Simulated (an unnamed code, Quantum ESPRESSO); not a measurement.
# Screening and band shifts of Ti2NCl2 MXene, 1 layer, part 4 of 7

How does Ti2NCl2 MXene, 1 layer respond to a gate-like field without added charge?

Quantum ESPRESSO 7.5; plane-wave DFT, vdW-DF-cx, GBRV ultrasoft pseudopotentials made under PBE; geometry and cross-check by the unnamed code with PAW datasets.

So far. Step 4 (Potential by pp.x): The vacuum is flat to 0.1 meV/Å, so its level is well defined. Inside the slab the curve depends on the local part of the pseudopotentials; only the vacuum level has a meaning of its own. Step 6 (Self-consistent run: field 0.1 V/Å): The dipole goes from 0.0000 to 0.0340 e Å, 0.3402 e Å per V/Å.

## Step 7: Potential by pp.x

The input, f1.pot.in:

```
&inputpp
  prefix = 'f1'
  outdir = './out'
  filplot = 'f1.pot.dat'
  plot_num = 11
/
```

Run with:

```
OMP_NUM_THREADS=1 mpirun -n 4 pp.x -in f1.pot.in > f1.pot.out
```

Read from the output:

- slope of the potential above: 0.1000 eV/Å
- upper vacuum line continued to the top atoms, over the Fermi level: 4.379 eV
- slope of the potential below: 0.09999 eV/Å
- lower vacuum line continued to the bottom atoms, over the Fermi level: 4.519 eV

The slope in the vacuum is 0.100 eV/Å for an applied 0.10 V/Å, as it should be.

## Step 8: SCF with pw.x: field 0.2 V/Å

The input, f2.in:

```
&control
  prefix = 'f2'
  outdir = './out'
  pseudo_dir = './pseudo'
  calculation = 'scf'
  tprnfor = .true.
  tefield = .true.
  dipfield = .true.
/
&system
  ibrav = 0
  nat = 5
  ntyp = 3
  ecutwfc = 40
  ecutrho = 200
  input_dft = 'vdw-df-cx'
  occupations = 'smearing'
  smearing = 'fd'
  degauss = 0.004
  edir = 3
  emaxpos = 0.97
  eopreg = 0.04
  eamp = 0.00388938
/
&electrons
  conv_thr = 1e-09
  mixing_beta = 0.4
  electron_maxstep = 120
  mixing_mode = 'plain'
  startingpot = 'file'
/
ATOMIC_SPECIES
  Cl  35.4500  cl_pbe_v1.4.uspp.F.UPF
  Ti  47.8670  ti_pbe_v1.4.uspp.F.UPF
  N   14.0070  n_pbe_v1.2.uspp.F.UPF
CELL_PARAMETERS angstrom
  3.23399195550872 0.00000000000000 0.00000000000000
  -1.61699597775436 2.80071918910506 0.00000000000000
  0.00000000000000 0.00000000000000 22.85066623300000
ATOMIC_POSITIONS crystal
  Cl  0.333333333333 0.666666666667 0.381890484017
  Ti  0.666666666667 0.333333333333 0.455505861667
  N   0.000000000000 0.000000000000 0.500000001297
  Ti  0.333333333333 0.666666666667 0.544494138624
  Cl  0.666666666667 0.333333333333 0.618109514396
K_POINTS automatic
  12 12 1 0 0 0
```

Run with:

```
cp -r out/f0.save out/f2.save
OMP_NUM_THREADS=1 mpirun -n 4 pw.x -nk 4 -in f2.in > f2.out
```

Output:

```text
[banner, memory and clock lines left out]
Program PWSCF v.7.5 starts
[...]
number of electrons       =        43.00
     number of Kohn-Sham states=           26
     kinetic-energy cutoff     =      40.0000  Ry
     charge density cutoff     =     200.0000  Ry
[...]
number of k points=    74  Fermi-Dirac smearing, width (Ry)=  0.0040
[...]
Dense  grid:    66753 G-vectors     FFT dimensions: (  27,  27, 200)
[...]
The initial density is read from file :
[...]
negative rho (up, down):  3.499E-02 0.000E+00
[...]
Starting wfcs are   32 randomized atomic wfcs
[...]
negative rho (up, down):  3.502E-02 0.000E+00
[...]
estimated scf accuracy    <       0.11662453 Ry
[...]
negative rho (up, down):  3.503E-02 0.000E+00
[...]
estimated scf accuracy    <       4.34436800 Ry
[...]
negative rho (up, down):  3.503E-02 0.000E+00
[...]
estimated scf accuracy    <       0.01089985 Ry
[...]
negative rho (up, down):  3.502E-02 0.000E+00
[...]
estimated scf accuracy    <       0.00066651 Ry
[...]
negative rho (up, down):  3.502E-02 0.000E+00
[...]
estimated scf accuracy    <       0.00002919 Ry
[...]
negative rho (up, down):  3.501E-02 0.000E+00
[...]
estimated scf accuracy    <       0.00000413 Ry
[...]
negative rho (up, down):  3.500E-02 0.000E+00
[...]
estimated scf accuracy    <       0.00000409 Ry
[...]
negative rho (up, down):  3.500E-02 0.000E+00
[...]
estimated scf accuracy    <       0.00000209 Ry
[...]
negative rho (up, down):  3.499E-02 0.000E+00
[...]
estimated scf accuracy    <       0.00000034 Ry
[...]
negative rho (up, down):  3.499E-02 0.000E+00
[...]
estimated scf accuracy    <       0.00000013 Ry
[...]
negative rho (up, down):  3.499E-02 0.000E+00
[...]
estimated scf accuracy    <          1.6E-09 Ry
[...]
negative rho (up, down):  3.499E-02 0.000E+00
[...]
estimated scf accuracy    <          8.1E-09 Ry
[...]
negative rho (up, down):  3.499E-02 0.000E+00
[...]
Computed dipole along edir(3) :
        Dipole                0.1286 Ry au,          0.3270 Debye
        Dipole field          0.0012 Ry au,
        E field amplitude [Ha a.u.]:  3.8894E-03
        Potential amp.        0.2265 Ry
        Total length         41.4542 bohr
[...]
the Fermi energy is     1.2573 ev
!    total energy              =    -325.70483885 Ry
     estimated scf accuracy    <          4.0E-10 Ry
     smearing contrib. (-TS)   =      -0.00147867 Ry
     internal energy E=F+TS    =    -325.70336018 Ry
[...]
one-electron contribution =   -2851.65844436 Ry
     hartree contribution      =    1428.05181525 Ry
     xc contribution           =     -60.43865461 Ry
     ewald contribution        =    1158.34277529 Ry
     electric field correction =      -0.00085174 Ry
     convergence has been achieved in  13 iterations
     negative rho (up, down):  3.499E-02 0.000E+00
[...]
Total force =     0.013375     Total SCF correction =     0.000086
[...]
```

This step gave:

```
free energy             : -4431.4401 eV
energy at zero smearing : -4431.4300 eV
Fermi energy            : 1.257 eV
dipole along the normal : 0.06808 e·Å
```

The dipole goes from 0.0000 to 0.0681 e Å, 0.3404 e Å per V/Å.

## Step 9: Electrostatic potential

The input, f2.pot.in:

```
&inputpp
  prefix = 'f2'
  outdir = './out'
  filplot = 'f2.pot.dat'
  plot_num = 11
/
```

Run with:

```
OMP_NUM_THREADS=1 mpirun -n 4 pp.x -in f2.pot.in > f2.pot.out
```

This step gave:

| Item | Value |
| --- | --- |
| slope of the potential above | 0.2000 eV/Å |
| upper vacuum line continued to the top atoms, over the Fermi level | 4.310 eV |
| slope of the potential below | 0.2000 eV/Å |
| lower vacuum line continued to the bottom atoms, over the Fermi level | 4.590 eV |

The slope in the vacuum is 0.200 eV/Å for an applied 0.20 V/Å, as it should be.

## Step 10: Band structure: field 0.2 V/Å

The input, f2.bands.in:

```
&control
  prefix = 'f2.bands'
  outdir = './out'
  pseudo_dir = './pseudo'
  calculation = 'bands'
  tefield = .true.
  dipfield = .true.
/
&system
  ibrav = 0
  nat = 5
  ntyp = 3
  ecutwfc = 40
  ecutrho = 200
  input_dft = 'vdw-df-cx'
  occupations = 'smearing'
  smearing = 'fd'
  degauss = 0.004
  edir = 3
  emaxpos = 0.97
  eopreg = 0.04
  eamp = 0.00388938
  nbnd = 27
/
&electrons
  conv_thr = 1e-07
  mixing_beta = 0.4
  electron_maxstep = 120
  mixing_mode = 'local-TF'
/
ATOMIC_SPECIES
  Cl  35.4500  cl_pbe_v1.4.uspp.F.UPF
  Ti  47.8670  ti_pbe_v1.4.uspp.F.UPF
  N   14.0070  n_pbe_v1.2.uspp.F.UPF
CELL_PARAMETERS angstrom
  3.23399195550872 0.00000000000000 0.00000000000000
  -1.61699597775436 2.80071918910506 0.00000000000000
  0.00000000000000 0.00000000000000 22.85066623300000
ATOMIC_POSITIONS crystal
  Cl  0.333333333333 0.666666666667 0.381890484017
  Ti  0.666666666667 0.333333333333 0.455505861667
  N   0.000000000000 0.000000000000 0.500000001297
  Ti  0.333333333333 0.666666666667 0.544494138624
  Cl  0.666666666667 0.333333333333 0.618109514396
K_POINTS crystal_b
4
  0.0000000000 0.0000000000 0.0000000000 14
  0.5000000000 0.0000000000 0.0000000000 14
  0.3333333333 0.3333333333 0.0000000000 14
  0.0000000000 0.0000000000 0.0000000000 1
```

Run with:

```
cp -r out/f2.save out/f2.bands.save
cp out/f2.xml out/f2.bands.xml
OMP_NUM_THREADS=1 mpirun -n 4 pw.x -nk 4 -in f2.bands.in > f2.bands.out
```

Output:

```text
[banner, memory and clock lines left out]
Program PWSCF v.7.5 starts
[citation notice left out]

[...]
bravais-lattice index     =            0
     lattice parameter (alat)  =       6.1114  a.u.
     unit-cell volume          =    1396.7027 (a.u.)^3
     number of atoms/cell      =            5
     number of atomic types    =            3
     number of electrons       =        43.00
     number of Kohn-Sham states=           27
     kinetic-energy cutoff     =      40.0000  Ry
     charge density cutoff     =     200.0000  Ry
     Exchange-correlation= VDW-DF-CX
                           (   1   4  27   0   1   0   0)

[...]
PseudoPot. # 1 for Cl read from file:
     ./pseudo/cl_pbe_v1.4.uspp.F.UPF
     Pseudo is Ultrasoft + core correction, Zval =  7.0
     Generated by new atomic code, or converted to UPF format
     Using radial grid of  909 points,  6 beta functions with:
                l(1) =   0
                l(2) =   0
                l(3) =   1
                l(4) =   1
                l(5) =   2
                l(6) =   2
     Q(r) pseudized with  8 coefficients,  rinner =    1.300   1.300   1.300
                                                       1.300   1.300

     PseudoPot. # 2 for Ti read from file:
     ./pseudo/ti_pbe_v1.4.uspp.F.UPF
     Pseudo is Ultrasoft + core correction, Zval = 12.0
     Generated by new atomic code, or converted to UPF format
     Using radial grid of  851 points,  6 beta functions with:
                l(1) =   0
                l(2) =   0
                l(3) =   1
                l(4) =   1
                l(5) =   2
                l(6) =   2
     Q(r) pseudized with  6 coefficients,  rinner =    1.000   1.000   1.000
                                                       1.000   1.000

     PseudoPot. # 3 for N  read from file:
     ./pseudo/n_pbe_v1.2.uspp.F.UPF
     Pseudo is Ultrasoft + core correction, Zval =  5.0
     Generated by new atomic code, or converted to UPF format
     Using radial grid of  729 points,  4 beta functions with:
                l(1) =   0
                l(2) =   0
                l(3) =   1
                l(4) =   1
     Q(r) pseudized with  8 coefficients,  rinner =    0.900   0.900   0.900

     atomic species   valence    mass     pseudopotential
     Cl                7.00    35.45000     Cl( 1.00)
     Ti               12.00    47.86700     Ti( 1.00)
     N                 5.00    14.00700     N ( 1.00)

     No symmetry found

[...]
number of k points=    43  Fermi-Dirac smearing, width (Ry)=  0.0040
[...]
Dense  grid:    66753 G-vectors     FFT dimensions: (  27,  27, 200)

     Smooth grid:    47849 G-vectors     FFT dimensions: (  25,  25, 180)

     Check: negative core charge=   -0.000002

     The potential is recalculated from file :
     ./out/f2.bands.save/charge-density

     negative rho (up, down):  3.499E-02 0.000E+00

     %%%%%%%%%%%%%%%%%%%%%%%%%%%%%%%%%%%%%%%%%%%%%%%%%%%%%%%%%%%%%%%%%%%%%%%%
     %                                                                      %
     % You are using vdW-DF, which was implemented by the Thonhauser group. %
     % possible and the two reviews that describe the various versions:     %
     %                                                                      %
     %                                                                      %
     % If you are calculating stress with vdW-DF, please also cite:         %
     %                                                                      %
     %                                                                      %
     %%%%%%%%%%%%%%%%%%%%%%%%%%%%%%%%%%%%%%%%%%%%%%%%%%%%%%%%%%%%%%%%%%%%%%%%

     %%%%%%%%%%%%%%%%%%%%%%%%%%%%%%%%%%%%%%%%%%%%%%%%%%%%%%%%%%%%%%%%%%%%%%%%
     %                                                                      %
     %  vdW-DF NEWS:                                                        %
     %                                                                      %
     %  * vdW-DF3 is now available. DOI: 10.1021/acs.jctc.0c00471           %
     %    use with input_dft = 'vdW-DF3-opt1' or 'vdW-DF3-opt2'             %
     %                                                                      %
     %  * Unscreened and range-separated hybrid vdW-DF-cx functionals       %
     %    DOI: 10.1063/1.4986522 and 10.1088/1361-648X/ac2ad2               %
     %    use with input_dft = 'vdW-DF-cx0'    and 'vdW-DF-ahcx'            %
     %  * Unscreened and range-separated hybrid vdW-DF2-b86r functionals    %
     %    DOI: 10.1063/1.4986522 and DOI: 10.1103/PhysRevX.12.041003        %
     %    use with input_dft = 'vdW-DF2-br0' and 'vdW-DF2-ahbr'             %
     %                                                                      %
     %%%%%%%%%%%%%%%%%%%%%%%%%%%%%%%%%%%%%%%%%%%%%%%%%%%%%%%%%%%%%%%%%%%%%%%%

     Adding external electric field

     Computed dipole along edir(3) :
        Dipole                0.1286 Ry au,          0.3270 Debye
        Dipole field          0.0012 Ry au,

        E field amplitude [Ha a.u.]:  3.8894E-03
        Potential amp.        0.2265 Ry
        Total length         41.4542 bohr

     Starting wfcs are   32 randomized atomic wfcs

     Band Structure Calculation
     Davidson diagonalization with overlap
     c_bands:  1 eigenvalues not converged

     ethr =  2.33E-10,  avg # of iterations = 49.4

     End of band structure calculation

          k = 0.0000 0.0000 0.0000 (  5967 PWs)   bands (ev):

   -56.3538 -56.2334 -32.9449 -32.5416 -32.5416 -32.4759 -32.4303 -32.4303
   -16.3243 -16.1257 -14.3251  -6.0755  -4.4955  -4.2735  -4.2735  -2.8837
    -2.2143  -2.2143  -1.6626  -1.6626   0.5030   0.5030   1.7119   2.4375
     2.6291   2.6291   2.7900

          k = 0.0357 0.0206 0.0000 (  5961 PWs)   bands (ev):

   -56.3531 -56.2334 -32.9439 -32.5498 -32.5432 -32.4716 -32.4325 -32.4301
   -16.3120 -16.1160 -14.3217  -6.0556  -4.6028  -4.2665  -4.1631  -2.9043
    -2.2564  -2.2249  -1.7463  -1.6897   0.4914   0.5290   1.7111   2.4030
     2.6321   2.6948   2.7872

[...]
```

Band numbers count within the set of bands kept for display. The electronic bands at the labelled points (eV, zero at the Fermi level; # counts the bands kept):

```
  point     #8     #9    #10    #11   #12   #13   #14   #15
      Γ  -2.92  -2.92  -0.75  -0.75  0.45  1.18  1.37  1.37
halfway  -3.91  -3.62  -1.50   0.09  0.46  1.15  1.49  1.63
      M  -4.24  -3.95  -2.10   0.99  1.17  1.68  1.74  1.78
halfway  -4.78  -4.42  -1.34   0.56  0.75  1.60  1.84  2.10
      K  -5.12  -4.42  -0.07  -0.06  0.00  1.78  1.78  1.88
halfway  -4.21  -4.14  -1.17  -0.41  0.96  1.29  1.34  1.95
      Γ  -2.92  -2.92  -0.75  -0.75  0.45  1.18  1.37  1.37
```

Upper empty bands that drop with the field can be states of the vacuum, held by the sawtooth; they depend on the cell's width.

## Step 11: SCF with pw.x: field 0.4 V/Å

f3.in is the input of step 8 with these lines changed:

```diff
@@ -1,3 +1,3 @@
 &control
-  prefix = 'f2'
+  prefix = 'f3'
   outdir = './out'
@@ -22,3 +22,3 @@
   eopreg = 0.04
-  eamp = 0.00388938
+  eamp = 0.00777876
 /
```

Run with:

```
cp -r out/f0.save out/f3.save
OMP_NUM_THREADS=1 mpirun -n 4 pw.x -nk 4 -in f3.in > f3.out
```

Output:

```text
[banner, memory and clock lines left out]
Program PWSCF v.7.5 starts
[...]
number of electrons       =        43.00
     number of Kohn-Sham states=           26
     kinetic-energy cutoff     =      40.0000  Ry
     charge density cutoff     =     200.0000  Ry
[...]
number of k points=    74  Fermi-Dirac smearing, width (Ry)=  0.0040
[...]
Dense  grid:    66753 G-vectors     FFT dimensions: (  27,  27, 200)
[...]
The initial density is read from file :
[...]
negative rho (up, down):  3.499E-02 0.000E+00
[...]
Starting wfcs are   32 randomized atomic wfcs
[...]
negative rho (up, down):  3.327E-02 0.000E+00
[...]
estimated scf accuracy    <       0.87534684 Ry
[...]
negative rho (up, down):  3.213E-02 0.000E+00
[...]
estimated scf accuracy    <     134.47600208 Ry
[...]
negative rho (up, down):  3.235E-02 0.000E+00
[...]
estimated scf accuracy    <       0.07756050 Ry
[...]
negative rho (up, down):  3.244E-02 0.000E+00
[...]
estimated scf accuracy    <       0.03074134 Ry
[...]
negative rho (up, down):  3.247E-02 0.000E+00
[...]
estimated scf accuracy    <       0.03718548 Ry
[...]
negative rho (up, down):  3.254E-02 0.000E+00
[...]
estimated scf accuracy    <       0.02213074 Ry
[...]
negative rho (up, down):  3.266E-02 0.000E+00
[...]
estimated scf accuracy    <       0.01298459 Ry
[...]
negative rho (up, down):  3.268E-02 0.000E+00
[...]
estimated scf accuracy    <       0.00554155 Ry
[...]
negative rho (up, down):  3.267E-02 0.000E+00
[...]
estimated scf accuracy    <       0.00473210 Ry
[...]
negative rho (up, down):  3.497E-02 0.000E+00
[...]
estimated scf accuracy    <       0.00466038 Ry
[...]
negative rho (up, down):  3.478E-02 0.000E+00
[...]
estimated scf accuracy    <       0.00051443 Ry
[...]
negative rho (up, down):  3.490E-02 0.000E+00
[...]
estimated scf accuracy    <       0.00001400 Ry
[...]
negative rho (up, down):  3.485E-02 0.000E+00
[...]
estimated scf accuracy    <       0.00001113 Ry
[...]
negative rho (up, down):  3.496E-02 0.000E+00
[...]
estimated scf accuracy    <       0.00000450 Ry
[...]
negative rho (up, down):  3.497E-02 0.000E+00
[...]
estimated scf accuracy    <       0.00000296 Ry
[...]
negative rho (up, down):  3.498E-02 0.000E+00
[...]
estimated scf accuracy    <       0.00000046 Ry
[...]
negative rho (up, down):  3.498E-02 0.000E+00
[...]
estimated scf accuracy    <       0.00000011 Ry
[...]
negative rho (up, down):  3.498E-02 0.000E+00
[...]
estimated scf accuracy    <       0.00000007 Ry
[...]
negative rho (up, down):  3.498E-02 0.000E+00
[...]
estimated scf accuracy    <          2.7E-09 Ry
[...]
negative rho (up, down):  3.498E-02 0.000E+00
[...]
estimated scf accuracy    <          1.3E-09 Ry
[...]
negative rho (up, down):  3.498E-02 0.000E+00
[...]
Computed dipole along edir(3) :
        Dipole                0.2573 Ry au,          0.6540 Debye
        Dipole field          0.0023 Ry au,
        E field amplitude [Ha a.u.]:  7.7788E-03
        Potential amp.        0.4530 Ry
        Total length         41.4542 bohr
[...]
the Fermi energy is     1.2856 ev
!    total energy              =    -325.70634013 Ry
     estimated scf accuracy    <          9.7E-10 Ry
     smearing contrib. (-TS)   =      -0.00147865 Ry
     internal energy E=F+TS    =    -325.70486148 Ry
[...]
one-electron contribution =   -2851.64667471 Ry
     hartree contribution      =    1428.04085328 Ry
     xc contribution           =     -60.43840798 Ry
     ewald contribution        =    1158.34277529 Ry
     electric field correction =      -0.00340736 Ry
     convergence has been achieved in  21 iterations
     negative rho (up, down):  3.498E-02 0.000E+00
[...]
Total force =     0.014062     Total SCF correction =     0.000049
[...]
```

This step gave:

- free energy: -4431.4605 eV
- energy at zero smearing: -4431.4505 eV
- Fermi energy: 1.286 eV
- dipole along the normal: 0.1362 e·Å

The dipole goes from 0.0000 to 0.1362 e Å, 0.3404 e Å per V/Å.

## Step 12: Electrostatic potential

The input, f3.pot.in:

```
&inputpp
  prefix = 'f3'
  outdir = './out'
  filplot = 'f3.pot.dat'
  plot_num = 11
/
```

Run with:

```
OMP_NUM_THREADS=1 mpirun -n 4 pp.x -in f3.pot.in > f3.pot.out
```

This step gave:

```
slope of the potential above                                          : 0.4000 eV/Å
upper vacuum line continued to the top atoms, over the Fermi level    : 4.176 eV
slope of the potential below                                          : 0.3999 eV/Å
lower vacuum line continued to the bottom atoms, over the Fermi level : 4.736 eV
```

The slope in the vacuum is 0.400 eV/Å for an applied 0.40 V/Å, as it should be.

Each curve counts from the Fermi level of its own run.

The potential energy (potential at 0 V/Å) oscillates, so the rows of the table below give means over windows of 1.6 Å about each position, cut where the curve ends. Its maxima inside the range that stand out by 2 % of the span (Å: eV): 9.5: -3.95, 11.1: -10.3, 11.8: -10.3, 13.4: -3.95. Its minima: 8.8: -15.8, 10.4: -16.7, 11.4: -12.1, 12.5: -16.7, 14.2: -15.8.

The runs together. Potential energy against z; means over each step:

| z (Å) | potential at 0 V/Å (eV) | potential at 0.1 V/Å (eV) | potential at 0.2 V/Å (eV) | potential at 0.4 V/Å (eV) |
| --- | --- | --- | --- | --- |
| 0.80 | 4.45 | 3.75 | 3.06 | 1.68 |
| 2.40 | 4.45 | 3.89 | 3.33 | 2.21 |
| 4.00 | 4.45 | 4.05 | 3.65 | 2.85 |
| 5.60 | 4.44 | 4.20 | 3.96 | 3.48 |
| 7.20 | 3.67 | 3.57 | 3.48 | 3.30 |
| 8.80 | -8.75 | -8.78 | -8.80 | -8.85 |
| 10.40 | -12.0 | -12.0 | -12.0 | -12.0 |
| 12.00 | -13.1 | -13.1 | -13.1 | -13.0 |
| 13.60 | -9.58 | -9.56 | -9.54 | -9.50 |
| 15.20 | 1.07 | 1.13 | 1.19 | 1.32 |
| 16.80 | 4.43 | 4.63 | 4.83 | 5.23 |
| 18.40 | 4.45 | 4.81 | 5.17 | 5.89 |
| 20.00 | 4.45 | 4.97 | 5.49 | 6.53 |
| 21.60 | 4.45 | 5.10 | 5.74 | 7.04 |

(Part 4 of 7 ends here.)

[Logs are printed without paths, hosts, clocks, repeated set-up lines and the standing remarks that a program may print on its own settings, such as how far it seeks lower states.]

[Hosts, paths, dates, database ids (printed as entryN), source tags and the programs' standing remarks are cut or masked in the printed files.]

[Maps of the electrostatic potential energy from the unnamed code leave out the sawtooth potential of an applied field or a dipole correction, so their vacuum need not be flat; planar profiles and work functions include it.]
